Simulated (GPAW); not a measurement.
# Calculated records

```
! title: How AlN absorbs and reflects light
! method: DFT, PBE, plane-wave PAW (GPAW data sets), scalar-relativistic, RPA, optical limit (and 1 further level or step)
! program: GPAW 26.7.0
! settings of one run: response mesh 16×16×16, line width 0.12 eV, local field cutoff 70 eV, cutoff 550 eV, RPA kernel
! cost: 2 runs, 43 s in all on 1 thread of Arm Neoverse V1, shared host (the runs of this entry)
! notes: Excitons and phonon-assisted transitions are missing; PBE gaps are as a rule too small, which pulls the onset down and ε∞ up. Distinct maxima of Im ε, read by a parabola through the highest points, lie at 6.93 eV (6.7), 7.62 eV (7.3), 8.04 eV (7.4) and 12.96 eV (4.9).
! electronic dielectric constant ε∞, mean over x, y and z (by symmetry where fewer were run) (RPA): 4.36
! main peak of Im epsilon, first axis: 8.04 eV
CELL_PARAMETERS angstrom
0.00000 2.18399 2.18399
2.18399 0.00000 2.18399
2.18399 2.18399 0.00000
ATOMIC_POSITIONS crystal
Al 0.00000 0.00000 0.00000
N 0.25000 0.25000 0.25000
```

[Machine, clock and banner lines and Python warnings are left out of the logs.]

[Logs are printed without paths, hosts, clocks, repeated set-up lines and the standing remarks that a program may print on its own settings, such as how far it seeks lower states.]

[Hosts, paths, dates, database ids (printed as entryN), source tags and the programs' standing remarks are cut or masked in the printed files.]
